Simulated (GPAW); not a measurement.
**Optical response of ZnSe (Stilleite)**

Aim: the dielectric function of ZnSe (Stilleite), and the optical constants that follow from it.

Main program and level: GPAW 26.7.0; DFT, LDA, plane-wave PAW (GPAW data sets), scalar-relativistic, RPA, optical limit.

## (1) The starting structure

The structure is cubic, space group F-43m (No. 216). The conventional cell has a = 5.668 Å, b = 5.668 Å, c = 5.668 Å, α = 90.00°, β = 90.00°, γ = 90.00°. Se has 4 Zn at 2.45 Å nearest. Zn has 4 Se at 2.45 Å nearest. Farther neighbours and most contacts between anions are not listed.

## (2) Ground state

The self-consistent density comes first; it also tells whether there is a gap, which decides the occupations and the need for a Drude term.

This step: DFT, LDA, plane-wave PAW (GPAW data sets), scalar-relativistic, ground state (GPAW 26.7.0).

The input, gs.py:

```python
from ase import Atoms
from ase.dft.bandgap import bandgap
from gpaw import GPAW, PW, FermiDirac

atoms = Atoms(['Se', 'Zn'],
              cell=[[0.000000000000, 2.833800000000, 2.833800000000],
                    [2.833800000000, 0.000000000000, 2.833800000000],
                    [2.833800000000, 2.833800000000, 0.000000000000]],
              scaled_positions=[[0.750000000000, 0.750000000000, 0.750000000000],
                                [0.000000000000, 0.000000000000, 0.000000000000]],
              pbc=[True, True, True])
atoms.calc = GPAW(mode=PW(500), xc='LDA', kpts={'size': (7, 7, 7), 'gamma': True},
                  occupations=FermiDirac(0.05), maxiter=150, txt='gs.txt')
print('energy (eV)', atoms.get_potential_energy())
print('Fermi level (eV)', atoms.calc.get_fermi_level())
print('valence electrons', atoms.calc.get_number_of_electrons())
print('gap (eV)', bandgap(atoms.calc, output=None)[0])
print('direct gap (eV)', bandgap(atoms.calc, direct=True, output=None)[0])
atoms.calc.write('gs.gpw')
```

The run is started by

```sh
$ OMP_NUM_THREADS=1 python gs.py
```

Numbers of over 12 decimals in the logs are rounded to 6 here.

The log of the run:

```text
__  _  _
 | _ |_)|_||  |
 |__||  | ||/\| - 26.7.0

Versions:
  Python: 3.12.14
  ASE:    3.29.0
  Numpy:  2.5.5
  Scipy:  1.18.1
  Libxc:  7.0.0

Input parameters:
  mode=PW(ecut=500.0),
  kpts=MonkhorstPack(size=(7, 7, 7), gamma=True),
  maxiter=150,
  occupations=Occupations(name='fermi-dirac', width=0.05, fixmagmom=False),
  xc=XC(name='LDA')

Diagonalizing LCAO Hamiltonian
Converting LCAO to pw mode

                    Se

       Zn

Atoms  # Å, Bohr magnetons
|   | symbol |        x |        y |        z |    initial magnetic moments |
| 0 |     Se | 4.250700 | 4.250700 | 4.250700 | ( 0.0000,  0.0000,  0.0000) |
| 1 |     Zn | 0.000000 | 0.000000 | 0.000000 | ( 0.0000,  0.0000,  0.0000) |

Unit cell  # Å
| periodic |        x |        y |        z |  lengths |    angles |
|      yes | 0.000000 | 2.833800 | 2.833800 | 4.007598 | 60.000000 |
|      yes | 2.833800 | 0.000000 | 2.833800 | 4.007598 | 60.000000 |
|      yes | 2.833800 | 2.833800 | 0.000000 | 4.007598 | 60.000000 |

Number of symmetries: 24
Symmetry operations  # r_c * U_cc + t_c -> r_c
|    | kind |            matrix            |
|  0 |  E   |  1, 0, 0,  0, 1, 0,  0, 0, 1 |
|  1 |  σ   |  1, 0, 0,  0, 0, 1,  0, 1, 0 |
|  2 |  σ   |  1, 0,-1,  0, 1,-1,  0, 0,-1 |
|  3 |  C3  |  1, 0,-1,  0, 0,-1,  0, 1,-1 |
|  4 |  C3  |  1,-1, 0,  0,-1, 1,  0,-1, 0 |
|  5 |  σ   |  1,-1, 0,  0,-1, 0,  0,-1, 1 |
|  6 |  σ   |  0, 1, 0,  1, 0, 0,  0, 0, 1 |
|  7 |  C3  |  0, 1, 0,  0, 0, 1,  1, 0, 0 |
|  8 |  C2  |  0, 1,-1,  1, 0,-1,  0, 0,-1 |
|  9 |  S4  |  0, 1,-1,  0, 0,-1,  1, 0,-1 |
| 10 |  C3  |  0, 0, 1,  1, 0, 0,  0, 1, 0 |
| 11 |  σ   |  0, 0, 1,  0, 1, 0,  1, 0, 0 |
| 12 |  S4  |  0, 0,-1,  1, 0,-1,  0, 1,-1 |
| 13 |  C3  |  0, 0,-1,  0, 1,-1,  1, 0,-1 |
| 14 |  S4  |  0,-1, 1,  1,-1, 0,  0,-1, 0 |
| 15 |  C2  |  0,-1, 1,  0,-1, 0,  1,-1, 0 |
| 16 |  C3  |  0,-1, 0,  1,-1, 0,  0,-1, 1 |
| 17 |  S4  |  0,-1, 0,  0,-1, 1,  1,-1, 0 |
| 18 |  S4  | -1, 1, 0, -1, 0, 1, -1, 0, 0 |
| 19 |  C3  | -1, 1, 0, -1, 0, 0, -1, 0, 1 |
| 20 |  C3  | -1, 0, 1, -1, 1, 0, -1, 0, 0 |
| 21 |  S4  | -1, 0, 1, -1, 0, 0, -1, 1, 0 |
| 22 |  σ   | -1, 0, 0, -1, 1, 0, -1, 0, 1 |
| 23 |  C2  | -1, 0, 0, -1, 0, 1, -1, 1, 0 |

BZ-sampling:
  Number of BZ points: 343
  Number of IBZ points: 20

  Monkhorst-Pack size: [7, 7, 7]
  Monkhorst-Pack shift: [0, 0, 0]

K-points  # in reciprocal-cell coordinates
|     |                                coordinates |     weight |
|   0 | (  0.00000000,   0.00000000,   0.00000000) | 0.00291545 |
|   1 | (  0.14285714,   0.14285714,   0.00000000) | 0.01749271 |
|   2 | (  0.14285714,   0.14285714,   0.14285714) | 0.02332362 |
|   3 | (  0.28571429,   0.14285714,   0.14285714) | 0.03498542 |
|   4 | (  0.28571429,   0.28571429,   0.00000000) | 0.01749271 |
|   5 | (  0.28571429,   0.28571429,   0.14285714) | 0.06997085 |
|   6 | (  0.28571429,   0.28571429,   0.28571429) | 0.02332362 |
|   7 | (  0.42857143,  -0.28571429,  -0.28571429) | 0.03498542 |
|   8 | (  0.42857143,   0.28571429,  -0.42857143) | 0.13994169 |
|   9 | (  0.42857143,   0.28571429,  -0.28571429) | 0.06997085 |
| ... |                                            |            |
|  19 | (  0.42857143,   0.42857143,   0.42857143) | 0.02332362 |

Plane wave coefficients: 1173
Cutoff: 500.0 eV

Spin-components: 1 (collinear spins)
Bands:           13
Projectors:      11
Spin-degeneracy: 2
Datatype:        complex128

Parallelization:
  kpt:    1
  domain: 1
  band:   1

Density:
  Valence electrons: 18.0
  Components: 1
  Grid points: [21 21 21]
  Charge: 0.0  # |e|

Potential:
  Grid points: [21 21 21]

species:
  Se:
    name:    Selenium
    id:
    Z:       34.0
    valence: 6
    core:    28
    charge:  0.0  # [|e|]
    compensation charges:
      type: gauss
      rc: 0.27  # [Å]
      lmax: 2
    cutoffs:
      filter: 1.77  # [Å]
      core: 2.67  # [Å]
    projectors
    | kind |    occ | energy [eV] | rcut [Å] |
    |   4s |  2.000 |     -17.472 |    0.847 |
    |   4p |  4.000 |      -6.656 |    1.005 |
    |    s |        |       9.739 |    0.847 |
    |    p |        |      20.555 |    1.005 |
    |    d |        |       0.000 |    0.847 |

    Using partial waves for Se as LCAO basis

  Zn:
    name:    Zinc
    id:
    Z:       30.0
    valence: 12
    core:    18
    charge:  0.0  # [|e|]
    compensation charges:
      type: gauss
      rc: 0.37  # [Å]
      lmax: 2
    cutoffs:
      filter: 2.14  # [Å]
      core: 2.28  # [Å]
    projectors
    | kind |    occ | energy [eV] | rcut [Å] |
    |   4s |  2.000 |      -6.218 |    1.286 |
    |   4p |  0.000 |      -1.230 |    1.270 |
    |   3d | 10.000 |     -10.426 |    1.180 |
    |    s |        |      20.994 |    1.286 |
    |    p |        |      25.981 |    1.270 |
    |    d |        |      16.786 |    1.180 |

    Using partial waves for Zn as LCAO basis

Reference energy: -114805.075344  # eV

eigensolver:
  PPCG
  Converge bands: occupied
  niter=2

density mixing:
  MSR1-Mixer
  Pratt-step length: 0.05
  Maximum mixing coefficient: 0.75
  Old densities: 10
  SVD Regularization: 0.005
  Good broyden scale: 1.0
  Trust region scale: 1.0
  Backstep threshold: 4.0
  History deletion threshold: 6.0
  Fourier metric: weight=20.0, sigma=0.015

occupation numbers:
  Fermi-Dirac:
    width: 0.0500  # eV

poisson solver:
  ecut: 4000.0  # eV

xc functional:
  name: None

convergence criteria:
- Maximum [total energy] change in last 3 cyles: 0.0005 eV / valence electron
- Maximum integral of absolute [dens]ity change: 0.0001 electrons / valence electron
- Maximum integral of absolute [eigenst]ate change: 4e-08 eV^2 / valence electron
maximum number of iterations: 150

SCF iterations
|iter     |      energy | eigst |  dens |
|iter:   1||   -7.683267 | +0.36 |       |
|iter:   2||   -7.632045 | -1.18 | -1.26 |
|iter:   3||   -7.441612 | -1.39 | -1.31 |
|iter:   4||   -7.437660 | -2.45 | -1.86 |
|iter:   5||   -7.437785c| -4.04 | -2.37 |
|iter:   6||   -7.437759c| -4.49 | -3.16 |
|iter:   7||   -7.437766c| -5.62 | -3.55 |
|iter:   8||   -7.437766c| -6.99 | -4.21c|
|iter:   9||   -7.437766c| -8.05c| -5.19c|

Converged in 9 steps
SCF loop duration: 5.222 s (0.580 s/step)
Energy contributions relative to reference atoms: (reference = -114805.075344)

Energy contributions:
  Kinetic:           9.844333
  Coulomb:          -8.412354
  Zero:             -0.040242
  External:          0.000000
  Xc:               -8.829504
  Entropy:          -0.000000
  Spinorbit:         0.000000
  ----------------------------
  Free energy:      -7.437766
  Extrapolated:     -7.437766

dipole moment: (-7.137800, -7.137800, -7.137800)  # |e|*Ang

Fermi level: 4.105
Eigenvalues  # (at kpt = [0.000, 0.000, 0.000])
| band index |      eig [eV] | occ [0-2] |
|          0 |        -9.756 |     2.000 |
|          1 |        -3.075 |     2.000 |
|          2 |        -3.075 |     2.000 |
|          3 |        -3.075 |     2.000 |
|          4 |        -2.716 |     2.000 |
|          5 |        -2.716 |     2.000 |
|          6 |         3.552 |     2.000 |
|          7 |         3.552 |     2.000 |
|          8 |         3.552 |     2.000 |
|          9 |         4.596 |     0.000 |
|         10 |         9.269 |     0.000 |
|         11 |         9.269 |     0.000 |
|         12 |         9.269 |     0.000 |

Gap: 1.044 eV
Transition (v -> c):
  (s=0, k=0, n=8, [0.00, 0.00, 0.00]) -> (s=0, k=0, n=9, [0.00, 0.00, 0.00])
No difference between direct/indirect transitions

--- standard output ---
energy (eV) -7.437766
Fermi level (eV) 4.104614
valence electrons 18.0
gap (eV) 1.044386
direct gap (eV) 1.044386
```

Wall time 6.5 s (1 thread of Arm Neoverse V2, shared host); peak memory 0.13 GiB.

Numbers from this step:

| Quantity | Value |
| --- | --- |
| energy | -7.438 eV |
| Fermi energy | 4.105 eV |
| gap on the k-mesh | 1.044 eV |
| direct gap on the mesh | 1.044 eV |
| electrons | 18 |

There is a gap, 1.04 eV on this mesh (points off the mesh can give less), so no carriers' term is needed.

## (3) Bands for the response

The response needs many more empty bands than the density does.

This step: DFT, LDA, plane-wave PAW (GPAW data sets), scalar-relativistic, bands at fixed density (GPAW 26.7.0).

The input, nscf.py:

```python
from ase.dft.bandgap import bandgap
from gpaw import GPAW, FermiDirac

calc = GPAW('gs.gpw').fixed_density(kpts={'size': (11, 11, 11), 'gamma': True}, nbands=38, convergence={'bands': 32},
                                    occupations=FermiDirac(0.001), txt='nscf.txt')
print('gap (eV)', bandgap(calc, output=None)[0])
print('direct gap (eV)', bandgap(calc, direct=True, output=None)[0])
print('top band over the Fermi level (eV)', min(calc.get_eigenvalues(kpt=k)[31] for k in range(len(calc.get_ibz_k_points()))) - calc.get_fermi_level())
calc.write('full.gpw', mode='all')
```

The run is started by

```sh
$ OMP_NUM_THREADS=1 python nscf.py
```

The log of the run:

```text
Diagonalizing LCAO Hamiltonian
Converting LCAO to pw mode
convergence criteria:
- Maximum integral of absolute [eigenst]ate change: 4e-08 eV^2 / valence electron
maximum number of iterations: 150

SCF iterations
|iter     |      energy | eigst |  dens |
|iter:   1||             | +3.41 |       |
|iter:   2||             | +2.12 |       |
|iter:   3||             | +0.66 |       |
|iter:   4||             | -0.08 |       |
|iter:   5||             | -0.52 |       |
|iter:   6||             | -1.11 |       |
|iter:   7||             | -1.79 |       |
|iter:   8||             | -2.30 |       |
|iter:   9||             | -2.97 |       |
|iter:  10||             | -3.66 |       |
|iter:  11||             | -4.34 |       |
|iter:  12||             | -4.97 |       |
|iter:  13||             | -5.55 |       |
|iter:  14||             | -6.00 |       |
|iter:  15||             | -6.06 |       |
|iter:  16||             | -5.67 |       |
|iter:  17||             | -5.38 |       |
|iter:  18||             | -5.34 |       |
|iter:  19||             | -5.82 |       |
|iter:  20||             | -6.22 |       |
|iter:  21||             | -6.77 |       |
|iter:  22||             | -7.30 |       |
|iter:  23||             | -7.73c|       |
SCF steps: 23
  __  _  _
 | _ |_)|_||  |
 |__||  | ||/\| - 26.7.0

Versions:
  Python: 3.12.14
  ASE:    3.29.0
  Numpy:  2.5.5
  Scipy:  1.18.1
  Libxc:  7.0.0

Input parameters:
  mode=PW(ecut=500.0),
  convergence={'bands': 32},
  gpts=array([21, 21, 21]),
  kpts=MonkhorstPack(size=(11, 11, 11), gamma=True),
  maxiter=150,
  nbands=38,
  occupations=Occupations(name='fermi-dirac', width=0.001, fixmagmom=False),
  parallel={},
  xc=XC(name='LDA')

--- standard output ---
gap (eV) 1.044386
direct gap (eV) 1.044386
top band over the Fermi level (eV) 29.326290
```

Run time: 81 s. Hardware: 1 thread; peak memory 0.19 GiB.

## (4) Dielectric function, RPA

Local fields let the induced charge screen the field inside the cell, which as a rule lowers ε, most along directions where the density is uneven.

This step: DFT, LDA, plane-wave PAW (GPAW data sets), scalar-relativistic, RPA, optical limit (GPAW 26.7.0).

The input, df.py:

```python
from gpaw.response.df import DielectricFunction

df = DielectricFunction('full.gpw', frequencies={'type': 'nonlinear', 'domega0': 0.03, 'omega2': 8},
                        ecut=50,
                        eta=0.15,
                        nbands=32,
                        txt='df.txt')
for direction in ['x']:
    df.get_dielectric_function(xc='RPA', direction=direction, filename=f'df_{direction}.csv')
```

The run is started by

```sh
$ OMP_NUM_THREADS=1 python df.py
```

The log of the run:

```text
Using integrator: PointIntegrator
NonLinearFrequencyDescriptor(from 0.000 to 49.462 eV, 464 points)
Nonperiodic BCs:  [False False False]
Using integrator: PointIntegrator
NonLinearFrequencyDescriptor(from 0.000 to 49.462 eV, 464 points)
Nonperiodic BCs:  [False False False]

Calculating chi0 body with:
    Ground state adapter containing:
    Number of spins: 1
    Number of kpoints: 1331
    Number of irreducible kpoints: 56
    Number of completely occupied states: 9
    Number of partially occupied states: 9

    Linear response parametrization:
    q_c: [0.0, 0.0, 0.0]
    Number of frequency points: 464
    Planewave cutoff: 50.0
    Number of bands: 32
    Number of planewaves: 27
    Broadening (eta): 0.15

Integrating chi0 body.

Symmetries of q_c:
    Direct symmetries (Uq -> q): 24
    Indirect symmetries (TUq -> q): 24
In total 48 allowed symmetries.

56 groups of equivalent kpoints. 95.792637% reduction.

Integral kind: spectral function

Calculating chi0 optical extensions with:
    Ground state adapter containing:
    Number of spins: 1
    Number of kpoints: 1331
    Number of irreducible kpoints: 56
    Number of completely occupied states: 9
    Number of partially occupied states: 9

    Linear response parametrization:
    Number of frequency points: 464
    Planewave cutoff: 50.0
    Number of bands: 32
    Number of planewaves: 27
    Broadening (eta): 0.15
Integrating chi0 head and wings.

Symmetries of q_c:
    Direct symmetries (Uq -> q): 24
    Indirect symmetries (TUq -> q): 24
In total 48 allowed symmetries.

56 groups of equivalent kpoints. 95.792637% reduction.

Integral kind: spectral function wings
```

The job ended after 7.5 s (1 thread; peak memory 0.23 GiB).

This step gave:

```
electronic dielectric constant ε∞, mean over x, y and z (by symmetry where fewer were run) : 7.709
```

The Im ε, E ∥ x has structure finer than the step of the table below, so its rows give means over 0.25 eV, whole bins alone (the curve runs from 0 to 14.0 eV). Peaks (eV: height): 3.220: 7.57, 3.850: 8.36, 5.221: 11.3, 7.438: 6.25.

Sum at mesh points, not converged in k; values under the direct gap are tails of Lorentzian lines. Im ε, E ∥ x against photon energy; means over each step:

```csv
photon energy (eV),"Im ε, E ∥ x"
0.25,0.0694
0.50,0.178
0.75,0.498
1.00,1.54
1.25,0.968
1.50,0.771
1.75,1.95
2.00,2.08
2.25,1.88
2.50,2.56
2.75,3.03
3.00,4.46
3.25,6.68
3.50,5.09
3.75,7.39
4.00,6.94
4.25,5.50
4.50,6.12
4.75,7.45
5.00,8.28
5.25,10.7
5.50,10.5
5.75,10.2
6.00,8.49
6.25,5.30
6.50,4.45
6.75,4.83
7.00,5.94
7.25,5.68
7.50,6.01
7.75,4.81
8.00,4.16
8.25,4.02
8.50,3.42
8.75,3.12
9.00,2.62
9.25,2.36
9.50,2.42
9.75,1.97
10.00,2.02
10.25,2.10
10.50,1.84
10.75,1.64
11.00,1.44
11.25,1.39
11.50,1.29
11.75,1.40
12.00,1.41
12.25,1.14
12.50,1.03
12.75,0.929
13.00,0.919
13.25,0.891
13.50,0.780
13.75,0.751
```

The reflectivity at normal incidence, E ∥ x has structure finer than the step of the table below, so its rows give means over 0.5 eV, whole bins alone (the curve runs from 0 to 14.0 eV). Peaks (eV: height): 3.85: 32.9, 6.02: 47.4, 7.61: 41.6, 8.96: 41.6, 9.68: 39.8, 10.81: 38.5, 12.26: 36.5.

Sum at mesh points, not converged in k. Table of reflectivity at normal incidence, E ∥ x by photon energy; means over each step:

```csv
photon energy (eV),"reflectivity at normal incidence, E ∥ x (%)"
0.5,22.7
1.0,23.1
1.5,23.5
2.0,24.0
2.5,25.8
3.0,29.9
3.5,28.6
4.0,29.4
4.5,28.5
5.0,33.6
5.5,39.6
6.0,45.3
6.5,32.2
7.0,31.7
7.5,38.1
8.0,39.1
8.5,40.4
9.0,40.5
9.5,37.3
10.0,33.3
10.5,36.1
11.0,35.5
11.5,31.0
12.0,32.1
12.5,34.3
13.0,30.6
13.5,31.1
```

The Im ε, E ∥ x has structure finer than the step of the table below, so its rows give means over 0.25 eV, whole bins alone (the curve runs from 0 to 14.0 eV). Peaks (eV: height): without local fields 3.220: 7.90, 3.850: 8.98, 5.221: 14.4, 6.930: 8.63; with local fields 3.220: 7.57, 3.850: 8.36, 5.221: 11.3, 7.438: 6.25.

Sum at mesh points, not converged in k; values under the direct gap are tails of Lorentzian lines. Im ε, E ∥ x against photon energy; means over each step:

```csv
photon energy (eV),without local fields,with local fields
0.25,0.0710,0.0694
0.50,0.181,0.178
0.75,0.499,0.498
1.00,1.53,1.54
1.25,0.969,0.968
1.50,0.784,0.771
1.75,1.97,1.95
2.00,2.09,2.08
2.25,1.92,1.88
2.50,2.63,2.56
2.75,3.16,3.03
3.00,4.74,4.46
3.25,6.99,6.68
3.50,5.47,5.09
3.75,8.03,7.39
4.00,7.37,6.94
4.25,5.99,5.50
4.50,7.06,6.12
4.75,8.94,7.45
5.00,10.6,8.28
5.25,13.6,10.7
5.50,13.0,10.5
5.75,12.2,10.2
6.00,9.52,8.49
6.25,6.19,5.30
6.50,5.91,4.45
6.75,7.21,4.83
7.00,8.24,5.94
7.25,7.38,5.68
7.50,6.96,6.01
7.75,5.29,4.81
8.00,4.62,4.16
8.25,4.27,4.02
8.50,3.48,3.42
8.75,3.08,3.12
9.00,2.56,2.62
9.25,2.50,2.36
9.50,2.44,2.42
9.75,2.03,1.97
10.00,2.23,2.02
10.25,2.07,2.10
10.50,1.76,1.84
10.75,1.50,1.64
11.00,1.38,1.44
11.25,1.32,1.39
11.50,1.26,1.29
11.75,1.36,1.40
12.00,1.22,1.41
12.25,0.958,1.14
12.50,0.892,1.03
12.75,0.840,0.929
13.00,0.860,0.919
13.25,0.807,0.891
13.50,0.726,0.780
13.75,0.700,0.751
```

Sum at mesh points, not converged in k; values under the direct gap are tails of Lorentzian lines. Table of loss function −Im 1/ε at q → 0, E ∥ x by energy loss; read off at these points:

energy loss (eV), loss function −Im 1/ε at q → 0, E ∥ x and a bar:
```
     0.00       0.00 
     0.50       0.00 
     1.00       0.02 #
     1.50       0.01 
     2.00       0.03 #
     2.50       0.03 #
     3.00       0.03 #
     3.50       0.06 ##
     4.00       0.10 ###
     4.50       0.07 ##
     5.00       0.08 ##
     5.50       0.09 ###
     6.00       0.11 ###
     6.50       0.22 ######
     7.00       0.16 #####
     7.50       0.16 ####
     8.00       0.21 ######
     8.50       0.23 #######
     9.00       0.27 ########
     9.50       0.32 #########
    10.00       0.43 ############
    10.50       0.43 ############
    11.00       0.52 ###############
    11.50       0.63 ##################
    11.63       0.67 ###################
    12.00       0.56 ################
    12.50       0.73 #####################
    13.00       0.91 ##########################
    13.50       1.04 ##############################
```

From ε follow the optical constants at some laser and lamp lines:

```csv
wavelength (nm),n,k,R (%),1/α
1064,2.69,0.239,21.3,354 nm
800,2.90,0.140,23.9,454 nm
633,2.76,0.418,22.9,120 nm
532,2.96,0.356,25.1,119 nm
365,2.76,0.883,26.0,33 nm
308,2.51,1.300,28.4,19 nm
193,1.39,1.616,33.2,9.5 nm
```

Below the direct gap, k and the depth come from the tails of the Lorentzian lines, not from transitions.

Rows near the edge hang on the gap, which this functional as a rule makes too small, and phonon-assisted absorption is left out.

## (5) Summary of results

| Item | Value |
| --- | --- |
| electronic dielectric constant ε∞, mean over x, y and z (by symmetry where fewer were run) (RPA) | 7.71 |

In words: At this level (LDA, RPA) ZnSe has ε∞ = 7.71 and n = 2.90 at 1550 nm. On the mesh the gap is 1.04 eV and the least direct gap 1.04 eV. Local fields change the static value along x from 8.45 to 7.71 (-9 %). Excitons and phonon-assisted transitions are missing; LDA gaps are as a rule too small, which pulls the onset down and ε∞ up. In this version of GPAW the matrix elements of the optical limit are incomplete, which can lower ε − 1 by up to a tenth where first-row anions or d states rule, and shift it by more in d metals. The sum runs over mesh points 0.17 Å⁻¹ apart with no interpolation, so peaks are partly noise of the mesh; over so small a direct gap single mesh points weigh heavily, so ε∞, n and their changes from run to run can be far off.

[Machine, clock and banner lines and Python warnings are left out of the logs.]

[Logs are printed without paths, hosts, clocks, repeated set-up lines and the standing remarks that a program may print on its own settings, such as how far it seeks lower states.]

[Hosts, paths, dates, database ids (printed as entryN), source tags and the programs' standing remarks are cut or masked in the printed files.]
